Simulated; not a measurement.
## NbC (Niobocarbide, Fm-3m): free strain along [001] against strain, fitted and tested on a withheld row

System: NbC (Niobocarbide, Fm-3m), 1 C and 1 Nb in the cell. From the study “NbC (Niobocarbide, Fm-3m): modes against biaxial strain in the (001) plane”.

Method: DFT LDA, scalar-relativistic, plane waves, PAW; PAW set soft_1. Settings shared by all rows: cutoff 420 eV. The runs are without spin polarisation, although the cell has an odd electron count. The PAW files were made for PBE; the program adapts parts of them to the functional of the run, but their partial waves stay those of PBE, an approximation that was not tested in this session. Only the zone centre was solved, so an instability at another wavevector cannot show here.

Stress is positive in compression; energies are extrapolated to zero smearing, and E0 is that at rest; the edges not held and the atoms are relaxed in each cell; all runs use 16×16×16 k points and Methfessel-Paxton smearing of 0.2 eV.

Computed values, one withheld:

```
strain (%)  free strain along [001] (%)
        -4                        1.452
        -3                        1.048
        -2                            ?
        -1                        0.334
         0                        0.000
         1                       -0.331
         2                       -0.653
         3                       -0.975
         4                       -1.302
```

Choose a law, fit it, and give the withheld free strain along [001] (strain = -2 %).

**Law.** A free edge answers a strain in proportion at first, so a cubic holds the ratio and its change. In symbols, y = c0 + c1 x + c2 x² + c3 x³, both in %, with free strain along [001] in %.

**Fit.** Least squares on 8 rows gives c0 = -0.0035161, c1 = -0.32995, c2 = 0.0047871 and c3 = -8.8165e-4.

```
strain (%)  computed      fit  computed − fit
        -4     1.452   1.4493          0.0027
        -3     1.048   1.0532         -0.0052
        -1     0.334   0.3321          0.0019
         0     0.000  -0.0035          0.0035
         1    -0.331  -0.3296         -0.0014
         2    -0.653  -0.6513         -0.0017
         3    -0.975  -0.9741         -0.0009
         4    -1.302  -1.3031          0.0011
```

At zero strain the ratio is −c1 = 0.33, which for a (001) plane of a cubic crystal is 2 C12/C11.

**Prediction.** At strain = -2 % the law predicts 0.6826 %. The computed value is 0.674 %, 0.0086 below the prediction (1.3 % of it). The row lies between fitted rows, so this is an interpolation. The miss is 3.2 times the rms residual of the fit, 0.0027.

Wall times in the study that this comes from, which may hold more runs than are used here (LDA, NbC, 2 atoms, cutoff 420 eV), all on 4 threads of Arm Neoverse V1, shared host:

| run | k-mesh | runs | wall time |
| --- | --- | --- | --- |
| cell relaxation | 8×8×8 | 1 | 1.3 s |
| cell relaxation | 16×16×16 | 10 | 2.8 to 11 s each |
| DFPT phonons | 16×16×16 | 9 | 8.9 to 23 s each |

[Logs are printed without paths, hosts, clocks, repeated set-up lines and the standing remarks that a program may print on its own settings, such as how far it seeks lower states.]

[Hosts, paths, dates, database ids (printed as entryN), source tags and the programs' standing remarks are cut or masked in the printed files.]
